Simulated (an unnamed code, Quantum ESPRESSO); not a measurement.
# Monolayer H-MoTe2: surface electronic structure, part 6 of 7

How far below the vacuum do the levels of monolayer H-MoTe2 lie, and where along the normal do they sit?

From the literature, measured:
- Band energy, valence band maximum at K minus valence band top at Gamma: 0.615 eV (ARPES (He I, 21.2 eV); pristine exfoliated monolayer, measured at 30-40 K). “Direct Measurement of the Electronic Structure and band gap nature of atomic-layer-thick 2H-MoTe2”, 2020, arxiv:2001.05894.
- Spin–orbit splitting, valence band spin splitting at K: 212 meV (ARPES, Gaussian fit of EDC; pristine exfoliated monolayer, measured at 30-40 K). “Direct Measurement of the Electronic Structure and band gap nature of atomic-layer-thick 2H-MoTe2”, 2020, arxiv:2001.05894.

The unnamed code and Quantum ESPRESSO 7.5; DFT, LDA, plane-wave PAW, default files, scalar-relativistic (the session's first sound run).

So far. Step 3 (Layer-resolved bands, DOS and potential): The largest force component on a free atom is 0.129 eV/Å, so the geometry isn't quite at rest for these settings.

**9. Quantum ESPRESSO: bands**

Level of this step: DFT, LDA, plane waves, ultrasoft GBRV pseudopotentials, scalar-relativistic (Quantum ESPRESSO).

The bands are solved at chosen points on the fixed potential, and their plane-wave coefficients give each state's share by layer.

Input file bands.in:

```
&control
  calculation = 'bands'
  prefix = 'pes'
  outdir = './tmp'
  pseudo_dir = './pp'
  verbosity = 'high'
/
&system
  ibrav = 0
  nat = 3
  ntyp = 2
  ecutwfc = 40.0
  ecutrho = 200.0
  occupations = 'smearing'
  nbnd = 21
  smearing = 'fd'
  degauss = 0.00147
/
&electrons
  conv_thr = 3e-09
  mixing_beta = 0.3
  electron_maxstep = 120
  mixing_mode = 'local-TF'
  diago_full_acc = .true.
/
ATOMIC_SPECIES
Te 127.6000 te_lda_v1.uspp.F.UPF
Mo 95.9500 mo_lda_v1.uspp.F.UPF
CELL_PARAMETERS angstrom
 3.560232814 0.000000000 0.000000000
 -1.780116407 3.083252060 0.000000000
 0.000000000 0.000000000 18.579974000
ATOMIC_POSITIONS crystal
Te 0.333333333 0.666666667 0.594230620
Mo 0.000000000 -0.000000000 0.500000000
Te 0.333333333 0.666666667 0.405769380
K_POINTS crystal
48
 0.33333333 0.33333333 0.00000000 1
 0.31666667 0.31666667 0.00000000 1
 0.30000000 0.30000000 0.00000000 1
 0.28333333 0.28333333 0.00000000 1
 0.26666667 0.26666667 0.00000000 1
 0.25000000 0.25000000 0.00000000 1
 ! [... 40 more points ...]
 0.36666667 0.26666667 0.00000000 1
 0.35000000 0.30000000 0.00000000 1
```

Launch:

```
> OMP_NUM_THREADS=1 mpirun -n 4 pw.x -nk 4 -in bands.in > bands.out
```

The program printed:

```text
[banner, memory and clock lines left out]
Program PWSCF v.7.5 starts

          URL

     Atomic positions and unit cell read from directory:
     ./tmp/pes.save/

     Message from routine setup:
     using ibrav=0 with symmetry is DISCOURAGED, use correct ibrav instead

     G-vector sticks info

     bravais-lattice index     =            0
     lattice parameter (alat)  =       6.7279  a.u.
     unit-cell volume          =    1376.3508 (a.u.)^3
     number of atoms/cell      =            3
     number of atomic types    =            2
     number of electrons       =        26.00
     number of Kohn-Sham states=           21
     kinetic-energy cutoff     =      40.0000  Ry
     charge density cutoff     =     200.0000  Ry
     Exchange-correlation= SLA  PZ   NOGX NOGC
                           (   1   1   0   0   0   0   0)

     celldm(1)=   6.727865  celldm(2)=   0.000000  celldm(3)=   0.000000
     celldm(4)=   0.000000  celldm(5)=   0.000000  celldm(6)=   0.000000

     crystal axes: (cart. coord. in units of alat)
               a(1) = (   1.000000   0.000000   0.000000 )
               a(2) = (  -0.500000   0.866025   0.000000 )
               a(3) = (   0.000000   0.000000   5.218753 )

     reciprocal axes: (cart. coord. in units 2 pi/alat)
               b(1) = (  1.000000  0.577350 -0.000000 )
               b(2) = (  0.000000  1.154701  0.000000 )
               b(3) = (  0.000000 -0.000000  0.191617 )

     PseudoPot. # 1 for Te read from file:
     ./pp/te_lda_v1.uspp.F.UPF
     Pseudo is Ultrasoft + core correction, Zval =  6.0
     Generated by new atomic code, or converted to UPF format
     Using radial grid of  891 points,  5 beta functions with:
                l(1) =   0
                l(2) =   0
                l(3) =   1
                l(4) =   1
                l(5) =   2
     Q(r) pseudized with  6 coefficients,  rinner =    1.800   1.800   1.800
                                                       1.800   1.800

     PseudoPot. # 2 for Mo read from file:
     ./pp/mo_lda_v1.uspp.F.UPF
     Pseudo is Ultrasoft + core correction, Zval = 14.0
     Generated by new atomic code, or converted to UPF format
     Using radial grid of  889 points,  6 beta functions with:
                l(1) =   0
                l(2) =   0
                l(3) =   1
                l(4) =   1
                l(5) =   2
                l(6) =   2
     Q(r) pseudized with  6 coefficients,  rinner =    1.000   1.000   1.000
                                                       1.000   1.000

     atomic species   valence    mass     pseudopotential
     Te                6.00   127.60000     Te( 1.00)
     Mo               14.00    95.95000     Mo( 1.00)

     12 Sym. Ops. (no inversion) found

                                    s                        frac. trans.

      isym =  1     identity

 cryst.   s( 1) = (     1          0          0      )
                  (     0          1          0      )
                  (     0          0          1      )

 cart.    s( 1) = (  1.0000000  0.0000000  0.0000000 )
                  (  0.0000000  1.0000000  0.0000000 )
                  (  0.0000000  0.0000000  1.0000000 )

      isym =  2     180 deg rotation - cart. axis [0,1,0]

 cryst.   s( 2) = (    -1          0          0      )
                  (     1          1          0      )
                  (     0          0         -1      )

 cart.    s( 2) = ( -1.0000000  0.0000000  0.0000000 )
                  (  0.0000000  1.0000000  0.0000000 )
                  (  0.0000000  0.0000000 -1.0000000 )

      isym =  3     120 deg rotation - cryst. axis [0,0,1]

 cryst.   s( 3) = (     0          1          0      )
                  (    -1         -1          0      )
                  (     0          0          1      )

 cart.    s( 3) = ( -0.5000000 -0.8660254  0.0000000 )
                  (  0.8660254 -0.5000000  0.0000000 )
                  (  0.0000000  0.0000000  1.0000000 )

      isym =  4     120 deg rotation - cryst. axis [0,0,-1]

 cryst.   s( 4) = (    -1         -1          0      )
                  (     1          0          0      )
                  (     0          0          1      )

 cart.    s( 4) = ( -0.5000000  0.8660254  0.0000000 )
                  ( -0.8660254 -0.5000000  0.0000000 )
                  (  0.0000000  0.0000000  1.0000000 )

      isym =  5     180 deg rotation - cryst. axis [1,-1,0]

 cryst.   s( 5) = (     0         -1          0      )
[...]
cart.    s( 5) = (  0.5000000 -0.8660254  0.0000000 )
[...]
isym =  6     180 deg rotation - cryst. axis [2,1,0]

 cryst.   s( 6) = (     1          1          0      )
[...]
cart.    s( 6) = (  0.5000000  0.8660254  0.0000000 )
[...]
isym =  7     inv. 180 deg rotation - cart. axis [0,0,1]

 cryst.   s( 7) = (     1          0          0      )
[...]
cart.    s( 7) = (  1.0000000  0.0000000  0.0000000 )
[...]
isym =  8     inv. 180 deg rotation - cart. axis [1,0,0]

 cryst.   s( 8) = (    -1          0          0      )
[...]
cart.    s( 8) = ( -1.0000000  0.0000000  0.0000000 )
[...]
isym =  9     inv.  60 deg rotation - cryst. axis [0,0,1]

 cryst.   s( 9) = (    -1         -1          0      )
[...]
cart.    s( 9) = ( -0.5000000  0.8660254  0.0000000 )
[...]
isym = 10     inv.  60 deg rotation - cryst. axis [0,0,-1]

 cryst.   s(10) = (     0          1          0      )
[...]
cart.    s(10) = ( -0.5000000 -0.8660254  0.0000000 )
[...]
isym = 11     inv. 180 deg rotation - cryst. axis [0,1,0]

 cryst.   s(11) = (     1          1          0      )
                  (     0         -1          0      )
                  (     0          0          1      )

 cart.    s(11) = (  0.5000000  0.8660254  0.0000000 )
                  (  0.8660254 -0.5000000  0.0000000 )
                  (  0.0000000  0.0000000  1.0000000 )

      isym = 12     inv. 180 deg rotation - cryst. axis [1,1,0]

 cryst.   s(12) = (     0         -1          0      )
                  (    -1          0          0      )
                  (     0          0          1      )

 cart.    s(12) = (  0.5000000 -0.8660254  0.0000000 )
                  ( -0.8660254 -0.5000000  0.0000000 )
                  (  0.0000000  0.0000000  1.0000000 )

   Cartesian axes

     site n.     atom                  positions (alat units)
         1        Te     tau(   1) = (  -0.0000000   0.5773503   3.1011426  )
[...]
k(   10) = (   0.1833333   0.3175426   0.0000000), wk =   0.0416667
        k(   11) = (   0.1666667   0.2886751   0.0000000), wk =   0.0416667
        k(   12) = (   0.1500000   0.2598076   0.0000000), wk =   0.0416667
        k(   13) = (   0.1333333   0.2309401   0.0000000), wk =   0.0416667
        k(   14) = (   0.1166667   0.2020726   0.0000000), wk =   0.0416667
        k(   15) = (   0.1000000   0.1732051   0.0000000), wk =   0.0416667
        k(   16) = (   0.0833333   0.1443376   0.0000000), wk =   0.0416667
[...]
cryst. coord.
[...]
k(   41) = (   0.4666667   0.0666667   0.0000000), wk =   0.0416667
        k(   42) = (   0.4500000   0.1000000   0.0000000), wk =   0.0416667
        k(   43) = (   0.4333333   0.1333333   0.0000000), wk =   0.0416667
        k(   44) = (   0.4166667   0.1666667   0.0000000), wk =   0.0416667
        k(   45) = (   0.4000000   0.2000000   0.0000000), wk =   0.0416667
        k(   46) = (   0.3833333   0.2333333   0.0000000), wk =   0.0416667
        k(   47) = (   0.3666667   0.2666667   0.0000000), wk =   0.0416667
        k(   48) = (   0.3500000   0.3000000   0.0000000), wk =   0.0416667

     Dense  grid:    65703 G-vectors     FFT dimensions: (  32,  32, 160)

     Smooth grid:    47187 G-vectors     FFT dimensions: (  27,  27, 144)

     The potential is recalculated from file :
     ./tmp/pes.save/charge-density

     negative rho (up, down):  2.455E-03 0.000E+00
     Starting wfcs are   21 randomized atomic wfcs

     Band Structure Calculation
     Davidson diagonalization with overlap

     Computing kpt #:     1  of    12 on this pool

     Computing kpt #:     2  of    12 on this pool

     Computing kpt #:     3  of    12 on this pool

     Computing kpt #:     4  of    12 on this pool

     Computing kpt #:     5  of    12 on this pool

     Computing kpt #:     6  of    12 on this pool

     Computing kpt #:     7  of    12 on this pool

     Computing kpt #:     8  of    12 on this pool

     Computing kpt #:     9  of    12 on this pool

     Computing kpt #:    10  of    12 on this pool

     Computing kpt #:    11  of    12 on this pool

     Computing kpt #:    12  of    12 on this pool

     ethr =  1.15E-11,  avg # of iterations = 55.7

     End of band structure calculation

          k = 0.3333 0.5774 0.0000 (  5895 PWs)   bands (ev):

   -60.3113 -34.5221 -34.5040 -34.4919 -10.3246 -10.0070  -4.3455  -4.1615
    -3.6196  -2.7546  -2.6453  -1.3776   0.1972   1.1893   2.2385   2.7764
     4.3743   5.2928   5.4732   7.6483   8.7294

          k = 0.3167 0.5485 0.0000 (  5885 PWs)   bands (ev):

   -60.3113 -34.5235 -34.5019 -34.4920 -10.3363 -10.0149  -4.3337  -4.2293
    -3.5238  -2.7521  -2.6446  -1.3640   0.1737   1.2192   2.2520   2.7330
     4.3546   5.2266   5.6122   7.6130   8.6214

          k = 0.3000 0.5196 0.0000 (  5885 PWs)   bands (ev):

   -60.3115 -34.5261 -34.4973 -34.4924 -10.3742 -10.0401  -4.3409  -4.2931
    -3.3247  -2.7486  -2.6445  -1.3210   0.1092   1.3019   2.2853   2.6059
     4.2989   5.2207   5.8366   7.5294   8.3490

          k = 0.2833 0.4907 0.0000 (  5893 PWs)   bands (ev):

   -60.3117 -34.5281 -34.4931 -34.4917 -10.4409 -10.0837  -4.4224  -4.2184
    -3.1039  -2.7397  -2.6449  -1.2493   0.0224   1.4163   2.3277   2.4181
     4.2162   5.3085   6.0959   7.4293   8.0194

          k = 0.2667 0.4619 0.0000 (  5893 PWs)   bands (ev):

   -60.3120 -34.5288 -34.4940 -34.4857 -10.5366 -10.1455  -4.4544  -4.1065
    -2.9421  -2.6722  -2.6425  -1.1536  -0.0671   1.5394   2.2028   2.3679
     4.1195   5.4673   6.3827   7.3240   7.6919

          k = 0.2500 0.4330 0.0000 (  5877 PWs)   bands (ev):

   -60.3124 -34.5279 -34.4952 -34.4797 -10.6589 -10.2239  -4.4344  -3.9570
    -2.9249  -2.6327  -2.4737  -1.0411  -0.1462   1.6521   1.9925   2.3949
     4.0243   5.6753   6.6702   7.2065   7.4121

          k = 0.2333 0.4041 0.0000 (  5875 PWs)   bands (ev):

   -60.3129 -34.5252 -34.4968 -34.4738 -10.8034 -10.3161  -4.3678  -3.7721
    -2.9773  -2.6107  -2.2271  -0.9196  -0.2100   1.7203   1.8366   2.3997
     3.9442   5.9106   6.8111   7.0629   7.3237

          k = 0.2167 0.3753 0.0000 (  5859 PWs)   bands (ev):

   -60.3135 -34.5209 -34.4986 -34.4680 -10.9645 -10.4190  -4.2651  -3.5563
    -3.0559  -2.5719  -1.9777  -0.7966  -0.2619   1.6406   1.8575   2.3783
     3.8872   6.1179   6.7196   6.8855   7.4033

          k = 0.2000 0.3464 0.0000 (  5873 PWs)   bands (ev):

[...]
3.8532   6.1296   6.6796   6.7715   7.2359

          k = 0.1833 0.3175 0.0000 (  5877 PWs)   bands (ev):

[...]
3.8339   5.9548   6.4580   6.8948   7.1424

          k = 0.1667 0.2887 0.0000 (  5879 PWs)   bands (ev):

[...]
3.8178   5.7423   6.2332   6.7135   7.4164

          k = 0.1500 0.2598 0.0000 (  5891 PWs)   bands (ev):

[...]
3.7940   5.5337   6.0145   6.5054   7.7285

          k = 0.1333 0.2309 0.0000 (  5875 PWs)   bands (ev):

[...]
3.7552   5.3395   5.8083   6.3122   7.8660

          k = 0.1167 0.2021 0.0000 (  5873 PWs)   bands (ev):

[...]
3.6990   5.1633   5.6194   6.1378   7.7180

          k = 0.1000 0.1732 0.0000 (  5871 PWs)   bands (ev):

[...]
3.6278   5.0068   5.4514   5.9826   7.5766

          k = 0.0833 0.1443 0.0000 (  5867 PWs)   bands (ev):

[...]
3.5474   4.8704   5.3065   5.8458   7.3521

[...]
k = 0.4667 0.3464 0.0000 (  5888 PWs)   bands (ev):

[...]
3.7378   4.2465   6.6976   7.0717   7.1328

          k = 0.4500 0.3753 0.0000 (  5892 PWs)   bands (ev):

[...]
3.7619   4.3530   7.0156   7.3209   7.3870

          k = 0.4333 0.4041 0.0000 (  5884 PWs)   bands (ev):

[...]
3.8617   4.4738   7.1292   7.5870   7.8130

          k = 0.4167 0.4330 0.0000 (  5886 PWs)   bands (ev):

[...]
3.9790   4.6013   7.2167   7.3366   7.8537

          k = 0.4000 0.4619 0.0000 (  5878 PWs)   bands (ev):

   -60.3117 -34.5362 -34.4932 -34.4827 -10.4411 -10.0910  -4.7244  -4.2696
    -3.1037  -2.5556  -2.2697  -1.2706   0.0227   1.4567   2.3611   2.5714
     4.0988   4.7343   6.8569   7.3120   8.0722

          k = 0.3833 0.4907 0.0000 (  5903 PWs)   bands (ev):

   -60.3116 -34.5320 -34.4927 -34.4897 -10.3983 -10.0596  -4.5667  -4.2909
    -3.1631  -2.6027  -2.5508  -1.3033   0.0725   1.3701   2.4152   2.5067
     4.2086   4.8743   6.3988   7.4169   8.2786

          k = 0.3667 0.5196 0.0000 (  5901 PWs)   bands (ev):

   -60.3114 -34.5276 -34.4964 -34.4923 -10.3611 -10.0327  -4.3980  -4.3154
    -3.3206  -2.7005  -2.6307  -1.3382   0.1282   1.2843   2.3116   2.6394
     4.2970   5.0235   5.9878   7.5238   8.4761

          k = 0.3500 0.5485 0.0000 (  5889 PWs)   bands (ev):

   -60.3113 -34.5237 -34.5018 -34.4920 -10.3346 -10.0140  -4.3365  -4.2395
    -3.5194  -2.7470  -2.6428  -1.3662   0.1766   1.2166   2.2553   2.7379
     4.3544   5.1805   5.6517   7.6122   8.6473

     XML data file, pseudopotentials, collected wavefunctions

```

A(k,E), total over k along the path and E. Zero: valence-band maximum.

Ten even steps from '_' (0.01 eV⁻¹) to '@' (4.12 eV⁻¹), each cell a mean:
```
------::....__________..::..________..::::--****++----------
______..::------------**%%**----------::..::====**==::______
________________..==%%@@%%@@@@++::____..----......--..______
====--::::......==##++..____==##++**==--..__________--++====
----++++==**##%%##::__________..++======--::----------::----
....--==++====::__________________..----++++++======----....
--::..________________________________________________..::--
..________________________________________________________..
------::........::--------------::__________..::------------
______..--**####**++====--====++****++++******++--..________
....::----....::::--==++##**++====++####++==--::====::......
--::..____----::****##@@@@@@%%++++==--......::::::----::----
______..--..::====**==::..::==**--....------------..--::____
****####==========..__________..====..______......--==******
::--++====**++--__________________--++==------------====--::
==::__::--::..______________________..====::..__________::==
**++====--------::______________::------..--------------==**
::::--::..______..--------------..______--::........::==--::
__________________________________________..--------::______
____________________________________________________________
____________________________________________________________
____________________________________________________________
```
Columns: k along the path (Å⁻¹) from 0 to 2.78; rows upwards: E (eV) from -7.11 to 4.20.

(Continued in part 7 of 7.)

[Logs are printed without paths, hosts, clocks, repeated set-up lines and the standing remarks that a program may print on its own settings, such as how far it seeks lower states.]

[Hosts, paths, dates, database ids (printed as entryN), source tags and the programs' standing remarks are cut or masked in the printed files.]

[Maps of the electrostatic potential energy from the unnamed code leave out the sawtooth potential of an applied field or a dipole correction, so their vacuum need not be flat; work functions include it.]
